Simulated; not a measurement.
# TbRh2Si2 with antiparallel moments: unfolded bands, part 2 of 3

Wanted: the spectral function A(k,E) of TbRh2Si2 with antiparallel moments along the parent's path. Spin–orbit coupling is left out of the bands unless a step names it.

DFT, LDA+U, plane-wave PAW, default files, scalar-relativistic.

So far: Set-up; Effective bands.

In doubt: a part-filled 4f shell, where there is one, can sit in one of many states, so energies may not be the lowest and differences between runs may mislead; derivatives with an open 4f shell can jump between states, which bears on forces and vibrations.

**2. Effective bands (continued)**

Peaks of A(k,E) at the labelled points: for each region the eleven nearest the zero at most, each over 6 % of that point's highest, and the highest may be left out; weight and spread sum the levels within three half widths or 0.3 eV, so near peaks share levels. Peaks of the spectral function, the first 40 of 58 rows:

```tsv
point	weight on	E (eV)	A (1/eV)	weight near the peak	rms spread of levels (eV)
Γ	total	-3.06	5.525	2.032	0.025
Γ	total	-2.6	9.787	6.014	0.207
Γ	total	-2.16	6.53	7.981	0.309
Γ	total	-1.88	6.271	3.981	0.145
Γ	total	-1.3	6.352	5.993	0.176
Γ	total	-0.94	10.17	7.969	0.249
Γ	total	-0.64	6.457	6.01	0.161
Γ	total	-0.06	5.056	2.047	0.043
Γ	total	2.18	9.834	7.576	0.209
X	total	-5.74	7.618	4	0.059
X	total	-3.98	7.925	5	0.208
X	total	-3.5	12.55	10	0.163
X	total	-3.32	13.19	10	0.163
X	total	-2.74	5.945	4	0.195
X	total	-1.86	9.865	8	0.193
X	total	-1.52	9.127	8	0.193
X	total	0.56	5.927	4	0.113
X	total	0.72	5.944	4	0.113
X	total	1.98	8.604	6	0.121
P	total	-8.52	10.56	6	0.08
P	total	-7.38	4.578	3	0.129
P	total	-5.74	8.724	4	0.007
P	total	-3.6	16.25	13	0.204
P	total	-3.32	12.46	12	0.163
P	total	-2.44	5.521	2	0.026
P	total	-1.86	10.34	8	0.174
P	total	-1.54	10.2	8	0.174
P	total	0.66	8.724	4	0.012
P	total	1.98	8.807	6	0.121
N	total	-4.52	6.647	4	0.136
N	total	-3.98	12.63	7	0.102
N	total	-3.32	7.126	4	0.134
N	total	-3.06	8.021	8	0.225
N	total	-2.82	10.45	6	0.129
N	total	-2.16	4.818	2	0.052
N	total	-1.48	4.739	2	0.018
N	total	-0.22	3.253	2	0.1
N	total	-0.1	3.248	2	0.1
N	total	2.12	11.18	10	0.211
M	total	-6.2	4.556	2	0.015
```

The DOS has structure finer than the step of the table below, so its rows give means over 1 eV, whole bins alone (the curve runs from -25.1 to 2.17 eV). Peaks (eV: height): total -23.2: 27.0, -21.4: 23.2, -8.5: 42.6, 2.0: 29.2; Rh 4d -3.8: 13.3, -3.2: 8.40, -2.4: 12.5, -2.0: 9.95; Tb 4f -8.5: 40.0, -7.5: 9.16, -4.0: 8.03, 2.0: 25.2; Si 3p -5.6: 2.93, -5.0: 2.51, -4.5: 2.51, -3.8: 3.19; Tb 5d 0.3: 1.67, 0.7: 1.63, 1.0: 1.61, 2.0: 2.05.

* holds the states left over by the projection beside any projected weight of its own, shared among the starred shells. The DOS by E, zero at the Fermi level; means over each step; 7 of 11 lines; values in states/eV/cell:

```tsv
E (eV)	total	Rh 4d	Tb 4f	Si 3p	Tb 5d	Si 3s	Rh 5s
-24	0.0519	7.6e-5	0	7.7e-4	1.1e-4	1.9e-4	2.1e-4
-23	5.95	0.0120	2.6e-4	0.0575	0.0105	0.00874	0.0187
-22	0.905	0.00211	0	0.0150	0.00234	0.00356	0.00485
-21	5.10	0.0139	1.4e-4	0.0604	0.0109	0.00917	0.0205
-20	0	0	0	0	0	0	0
-19	0	0	0	0	0	0	0
-18	0	0	0	0	0	0	0
-17	0	0	0	0	0	0	0
-16	0	0	0	0	0	0	0
-15	0	0	0	0	0	0	0
-14	0	0	0	0	0	0	0
-13	0	0	0	0	0	0	0
-12	0	0	0	0	0	0	0
-11	0.210	0.00240	2.0e-4	0.00436	0.00202	0.0865	0.0625
-10	2.11	0.140	0.0291	0.101	0.166	1.09	0.330
-9	7.74	0.304	5.32	0.171	0.339	1.27	0.231
-8	10.4	0.679	7.49	0.335	0.359	1.27	0.214
-7	1.52	0.120	1.11	0.0439	0.0223	0.208	0.00951
-6	3.21	1.37	0.0152	1.16	0.211	0.0394	0.234
-5	7.38	4.31	0.0367	2.09	0.377	0.0558	0.251
-4	14.4	8.47	1.93	2.47	0.824	0.162	0.188
-3	10.8	7.85	0.0482	1.64	0.695	0.112	0.138
-2	9.45	7.33	0.0318	1.11	0.454	0.140	0.0805
-1	4.86	2.09	0.0199	1.13	1.12	0.130	0.0969
0	4.51	1.78	0.0401	0.958	1.33	0.0880	0.0725
1	5.02	2.03	0.142	1.02	1.42	0.108	0.0815
```

Simulated valence spectra by photon energy, shown to 13 eV, since a deeper line would dwarf them at some energies; the 100 % can be that line's tail at the edge; this run's widths, added to any smearing of the DOS itself: Gaussian 0.3 eV, Lorentzian 0.05 eV plus 0.08 an eV of depth. Table of intensity by binding energy, zero at the Fermi level; values in % of the maximum within 13 eV:

```tsv
binding energy (eV)	21.2 eV	60 eV	1486.7 eV	2984.3 eV	8047.8 eV
-1.0	1.24	1.20	0.913	1.35	2.00
-0.5	1.91	1.73	1.26	1.89	2.67
0.0	14.7	9.92	6.65	10.7	14.4
0.5	30.0	19.9	13.3	21.8	30.9
1.0	34.2	25.5	16.1	25.5	33.4
1.5	49.5	41.5	25.4	38.7	46.4
2.0	82.9	75.6	45.3	66.8	73.6
2.5	98.3	89.2	53.6	78.9	86.8
3.0	83.5	75.4	46.0	67.5	75.4
3.5	88.4	82.1	52.4	75.2	83.1
4.0	94.1	96.8	72.7	95.5	96.7
4.5	62.6	60.5	40.4	56.3	61.1
5.0	47.1	44.7	28.1	40.8	48.5
5.5	32.7	31.3	20.3	29.8	39.4
6.0	18.1	18.4	13.3	18.7	24.3
6.5	7.66	10.2	10.2	12.5	14.3
7.0	6.50	13.4	17.4	19.3	19.1
7.5	10.9	27.3	38.3	41.4	38.9
8.0	13.8	39.7	58.5	61.8	55.0
8.5	14.4	62.6	98.9	98.9	74.1
9.0	9.54	30.2	45.9	49.0	46.8
9.5	8.36	14.9	20.1	26.2	39.7
10.0	4.74	8.07	10.6	15.1	27.2
10.5	2.42	4.51	6.04	8.75	16.9
11.0	1.39	2.77	3.76	5.37	10.4
11.5	-	1.90	2.60	3.71	7.26
12.0	-	1.43	1.97	2.93	6.14
12.5	-	1.15	1.59	2.51	5.76
```

Maxima picked by a test of local sharpness, so broad peaks and shoulders can be missing; peaks within 0.45 eV of a curve's cut are left out. Valence peaks, by row:

```tsv
photon energy (eV)	binding energy (eV)	height (% of the maximum within 13 eV)	main shell	its share (%)
21.2	8.35	14.89	Tb 4f	44.14
21.2	3.85	100	Rh 4d	88.75
21.2	2.5	98.82	Rh 4d	92.84
21.2	0.5	30.18	Rh 4d	56.33
60	23.15	7.56	Tb 5p	97.26
60	21.45	8.111	Tb 5p	96.79
60	8.45	63.35	Tb 4f	89.35
60	3.9	100	Rh 4d	81.53
60	2.45	89.67	Rh 4d	95.28
60	0.5	20.03	Rh 4d	78.89
1487	23.15	17.04	Tb 5p	98.94
1487	21.45	18.23	Tb 5p	98.75
1487	8.45	100	Tb 4f	94.63
1487	3.95	73.72	Rh 4d	63.64
1487	2.5	53.88	Rh 4d	93.13
1487	0.5	13.4	Rh 4d	69.38
2984	23.15	60.34	Tb 5p	99.57
2984	21.45	64.48	Tb 5p	99.49
2984	8.45	100	Tb 4f	89.22
2984	3.95	97.41	Rh 4d	69.94
2984	2.5	79.28	Rh 4d	91.92
2984	0.5	21.96	Rh 4d	61.5
8048	23.15	248.4	Tb 5p	99.82
8048	21.45	265.3	Tb 5p	99.78
8048	8.45	74.92	Tb 4f	67.83
8048	3.9	100	Rh 4d	71.07
8048	2.5	87.18	Rh 4d	85.29
8048	0.5	31.1	Rh 4d	44.3
```

The intensity has structure finer than the step of the table below, so its rows give means over 1 eV, whole bins alone (the curve runs from -25.1 to 1.38 eV). Peaks (eV: height): Rh L-beta2 -3.1: 100.0; Si K-beta -3.9: 99.9; Si K-beta, E along x -3.8: 111; Si K-beta, E along y -3.8: 111; Si K-beta, E along z -5.0: 81.2.

Shapes are the site's partial DOS without matrix elements, which overweights lines from ligand s bands. Table of intensity by emission energy less the core level's binding energy, zero at the Fermi level; means over each step; values in % of the unpolarised maximum:

```tsv
emission energy less the core level's binding energy (eV)	Rh L-beta2	Si K-beta	Si K-beta, E along x	Si K-beta, E along y	Si K-beta, E along z	Si L2,3
-24	0.638	0.894	1.01	1.01	0.661	0.324
-23	0.717	1.25	1.43	1.43	0.895	0.440
-22	0.798	1.40	1.60	1.60	1.01	0.513
-21	0.879	1.32	1.49	1.49	0.957	0.524
-20	0.964	0.791	0.863	0.863	0.647	0.391
-19	1.07	0.565	0.580	0.580	0.534	0.388
-18	1.22	0.512	0.499	0.499	0.537	0.447
-17	1.41	0.530	0.496	0.496	0.596	0.552
-16	1.66	0.591	0.535	0.535	0.702	0.718
-15	1.99	0.696	0.611	0.611	0.866	0.985
-14	2.43	0.861	0.729	0.729	1.12	1.45
-13	3.06	1.13	0.910	0.910	1.56	2.40
-12	4.02	1.62	1.22	1.22	2.42	4.92
-11	5.59	2.86	1.88	1.88	4.80	16.7
-10	8.15	6.11	3.26	3.27	11.8	64.2
-9	11.7	10.0	4.34	4.35	21.4	74.0
-8	16.6	14.4	6.48	6.47	30.2	68.5
-7	24.3	17.0	12.4	12.4	26.2	26.3
-6	40.8	50.0	46.4	46.4	57.0	7.95
-5	66.6	84.8	87.3	87.3	79.9	6.51
-4	91.2	96.3	106	106	76.8	11.2
-3	99.0	78.1	84.3	84.3	65.8	9.40
-2	84.5	57.9	61.6	61.7	50.3	10.4
-1	54.2	51.0	60.3	60.6	31.7	9.83
0	30.1	23.6	27.2	27.4	14.0	3.94
```

Table of broadened DOS, unweighted empty DOS by E, zero at the Fermi level; read off at these points:

```tsv
E (eV)	broadened DOS, unweighted empty DOS (states/eV/cell)
-0.93	4.6e-5
-0.82	3.2e-4
-0.72	0.00182
-0.53	0.0336
-0.42	0.109
-0.33	0.296
-0.23	0.676
-0.12	1.31
-0.03	2.19
0.07	3.19
0.17	4.14
0.28	4.90
0.38	5.43
0.47	5.76
0.57	5.95
0.68	6.00
0.78	5.89
0.88	5.61
0.97	5.21
1.07	4.76
1.18	4.36
1.38	4.16
1.48	4.77
1.57	6.27
```

Spin density in the ac plane at fractional y = 0.000, with atoms of Tb and Rh and Si within 0.2 Å of it.

Ten even steps from '0' (0 e/Å³) to '9' (14 e/Å³), each cell a mean:
```
63000000000014
00000000000000
00000000000000
00000000000000
00000000000000
00000000000000
00000000000000
00000000000000
00000000000000
00000000000000
00000000000000
00000000000000
00000000000000
00000000000000
00000000000000
00000000000000
00000000000000
00000000000000
00000000000000
00000000000000
00000000000000
00000000000000
21000000000001
95000000000026
```
Columns run along a (4.0 Å), rows up along c (9.9 Å). Atoms in or near the plane, at fractional coordinates: Tb at (0.00, 0.00), Rh at (0.50, 0.25), Rh at (0.50, 0.75), Si at (0.00, 0.62), Si at (0.00, 0.38).

Electrostatic potential energy in the ac plane at fractional y = 0.000, with atoms of Tb and Rh and Si within 0.2 Å of it. With pseudopotentials it is smooth inside the atoms' cores, unlike the true potential.

Ten even steps from '_' (-64 eV) to '@' (19 eV), each cell a mean:
```
..::==**@@@@@@@@@@@@%%**--::
==++##%%@@@@@@@@@@@@@@%%**==
%%%%@@@@@@@@@@@@@@@@@@@@%%%%
@@@@@@@@@@%%####%%@@@@@@@@@@
@@@@@@@@##++::..--++%%@@@@@@
@@@@@@@@**..______::##@@@@@@
%%%%@@@@**::______--%%@@@@%%
==++##%%%%##====++##%%%%**==
..::++%%@@@@@@@@@@@@@@##==::
::--**%%@@@@@@@@@@@@@@%%==::
****%%@@@@@@@@@@@@@@@@@@##**
%%@@@@@@@@@@@@@@@@@@@@@@@@@@
%%%%@@@@@@@@@@@@@@@@@@@@%%%%
--==##%%@@@@@@@@@@@@@@%%**==
..::++%%@@@@@@@@@@@@@@##--::
::--**%%@@%%####%%%%@@%%++--
**##%%%%##++::..--++%%%%%%**
@@@@@@@@++..______::##@@@@@@
@@@@@@@@**::______--%%@@@@@@
@@@@@@@@%%##====++##@@@@@@@@
@@@@@@@@@@@@@@@@@@@@@@@@@@@@
**##%%@@@@@@@@@@@@@@@@@@####
::--++##@@@@@@@@@@@@%%##==--
....--**%%@@@@@@@@@@%%++::..
```
Columns run along a (4.0 Å; values clipped at the 3rd and 97th percentile), rows up along c (9.9 Å). Atoms in or near the plane, at fractional coordinates: Tb at (0.00, 0.00), Rh at (0.50, 0.25), Rh at (0.50, 0.75), Si at (0.00, 0.62), Si at (0.00, 0.38).

Valence density in the ac plane at fractional y = 0.000, with atoms of Tb and Rh and Si within 0.2 Å of it. It is the smooth field of the valence electrons, not physical close to the nuclei.

Values in e/Å³, 24 rows by 14 columns, each cell a mean:
```
14  9  3  1  0  0  0  0  0  0  0  1  5 11
 3  2  1  0  0  0  0  0  0  0  0  1  1  3
 0  0  0  0  0  0  0  0  0  0  0  0  0  0
 0  0  0  0  0  1  1  1  1  1  0  0  0  0
 0  0  0  0  1  3  6  7  5  2  1  0  0  0
 0  0  0  0  2  6 12 13 10  5  1  0  0  0
 0  0  0  1  2  5  9 11  8  4  1  0  0  0
 0  0  0  1  1  1  3  3  2  1  1  0  0  0
 0  0  0  0  0  0  0  1  0  0  0  0  0  0
 0  0  0  0  0  0  0  0  0  0  0  0  0  0
 0  0  0  0  0  0  0  0  0  0  0  0  0  0
 0  0  0  0  0  0  0  0  0  0  0  0  0  0
 0  0  0  0  0  0  0  0  0  0  0  0  0  0
 0  0  0  0  0  0  0  0  0  0  0  0  0  0
 0  0  0  0  0  0  0  0  0  0  0  0  0  0
 0  0  0  0  1  1  1  1  1  1  0  0  0  0
 0  0  0  1  1  3  6  7  5  2  1  0  0  0
 0  0  0  1  2  6 12 13 10  5  1  0  0  0
 0  0  0  0  2  5  9 11  8  4  1  0  0  0
 0  0  0  0  1  1  3  3  2  1  0  0  0  0
 0  0  0  0  0  0  0  0  0  0  0  0  0  0
 1  1  0  0  0  0  0  0  0  0  0  0  1  1
 7  5  2  1  0  0  0  0  0  0  0  1  3  6
20 13  4  1  0  0  0  0  0  0  0  2  7 15
```
Columns run along a (4.0 Å), rows up along c (9.9 Å). Atoms in or near the plane, at fractional coordinates: Tb at (0.00, 0.00), Rh at (0.50, 0.25), Rh at (0.50, 0.75), Si at (0.00, 0.62), Si at (0.00, 0.38).

Recipe: projected DOS times atomic cross section and asymmetry factor (unpolarised light, 90° from the beam), occupied states only, Fermi edge at 300 K, a Lorentzian width of 0.05 eV growing by 0.08 eV per eV of binding energy, and a resolution of 0.3 eV. Curves are cut 10 eV under the photon energy, above any shell that the free atom's threshold puts out of reach, or at the lower edge of the window: 11.2 eV at 21.2 eV, 25.1 eV at 60 eV, 25.1 eV at 1486.7 eV, 25.1 eV at 2984.3 eV and 25.1 eV at 8047.8 eV. A star in tables and legends marks shells that hold the states left over by the projection (0.9 % of the filled ones), a stand-in for orbitals that the files don't project on. Matrix elements of the solid and inelastic losses aren't modelled, nor non-dipole terms, which matter above 3 keV.

Share of each shell in the spectrum's area (%), by photon energy:

```tsv
shell	21.2 eV	60 eV	1486.7 eV	2984.3 eV	8047.8 eV
Tb 5p	0.0	7.3	17.6	37.1	69.4
Tb 5d	12.4	1.7	2.3	3.1	2.5
Tb 4f	3.0	20.5	36.2	20.2	5.2
Rh 5s	0.0	0.1	0.4	0.9	2.0
Rh 4d	82.2	65.1	40.4	34.7	16.1
Si 3s	0.7	1.8	2.2	3.1	3.7
Si 3p	1.5	3.4	0.7	0.5	0.2
```

Cross sections used, in Mb an electron:

```tsv
shell	21.2 eV	60 eV	1486.7 eV	2984.3 eV	8047.8 eV
Tb 5p	-	0.26	0.0018	5.1e-4	5.9e-5
Tb 5d	2.5	0.13	5.4e-4	9.8e-5	5.0e-6
Tb 4f	0.16	0.64	0.0030	2.3e-4	3.8e-6
Rh 5s	0.015	0.022	2.5e-4	7.0e-5	9.4e-6
Rh 4d	3.0	0.83	0.0015	1.8e-4	5.4e-6
Si 3s	0.13	0.15	5.3e-4	1.0e-4	7.1e-6
Si 3p	0.15	0.13	8.8e-5	8.8e-6	2.4e-7
```

At this lattice the functional leaves a pressure of -5.8 GPa, which narrows the bands against the functional's own equilibrium. At the Fermi level the DOS is 3.79 states/eV a cell, and on the broadened curves Rh 4d holds 41 % of the total there.

Wall times in the study that this comes from, which may hold more runs than are used here (LDA+U, spin-polarised, TbSi2Rh2, cutoff 420 eV), all on 4 threads of Intel Xeon Platinum 8488C (Sapphire Rapids), shared host:

| run | atoms | k-mesh | dense mesh | wall time |
| --- | --- | --- | --- | --- |
| SCF, states at listed k-points and DOS | 10 | 8×8×4 | – | 2.2 min |
| SCF, bands and DOS | 5 | 14×14×14 | 20×20×20 | 3.1 min |

[end of part 2 of 3]

[Logs are printed without paths, hosts, clocks, repeated set-up lines and the standing remarks that a program may print on its own settings, such as how far it seeks lower states.]

[Hosts, paths, dates, database ids (printed as entryN), source tags and the programs' standing remarks are cut or masked in the printed files.]

[Maps of the electrostatic potential energy from the program leave out the sawtooth potential of an applied field or a dipole correction, so their vacuum need not be flat; work functions include it.]
